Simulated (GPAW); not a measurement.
An input for GPAW 26.7.0 (CdSe (Cadmoselite)):

```python
import json
import numpy as np
from gpaw.mpi import world
from gpaw import GPAW

calc = GPAW('gs.gpw').fixed_density(kpts={'size': (6, 6, 4), 'gamma': True},
    nbands=142,
    convergence={'bands': 122},
    txt='nscf.txt')
calc.write('full.gpw', mode='all')
res = {}
kpts = calc.get_ibz_k_points()
res['kpts'] = kpts
res['eigenvalues'] = [calc.get_eigenvalues(kpt=k) for k in range(len(kpts))]
res['n_electrons'] = calc.get_number_of_electrons()

if world.rank == 0:
    with open('result.json', 'w') as f:
        json.dump(res, f, default=lambda x: x.tolist())
```

The database entry behind the starting cell differs from later determinations by our own check (inner coordinate of an old entry), so it need not match the best structure at ambient conditions.

```sh
mpirun -n 8 gpaw python run.py
```

The stored states that it reads are on a 6×6×4 mesh. It takes space group P6_3mc (No. 186, hexagonal). The conventional cell has a = 4.300 Å, b = 4.300 Å, c = 7.020 Å, α = 90.00°, β = 90.00°, γ = 120.00°. Cd has 4 Se at 2.61 to 2.70 Å nearest. Nearest to Se lie 4 Cd at 2.61 to 2.70 Å. Farther neighbours and most contacts between anions are not listed.

Question: How long will it take on 8 MPI ranks of INTEL XEON PLATINUM 8581C at 2.10GHz (Emerald Rapids), shared host, and how much memory?

It took 30 s; on shared hardware allow 15 s to 59 s. Peak host memory was 1.7 GiB.

[Paths, hosts, dates, memory and timing lines, banners, echoed tables and standing remarks are left out of the program output.]

[Logs are printed without paths, hosts, clocks, repeated set-up lines and the standing remarks that a program may print on its own settings, such as how far it seeks lower states.]

[Runs of the session that timed out or met a known fault of the program may be left out.]

[Hosts, paths, dates, database ids (printed as entryN), source tags and the programs' standing remarks are cut or masked in the printed files.]
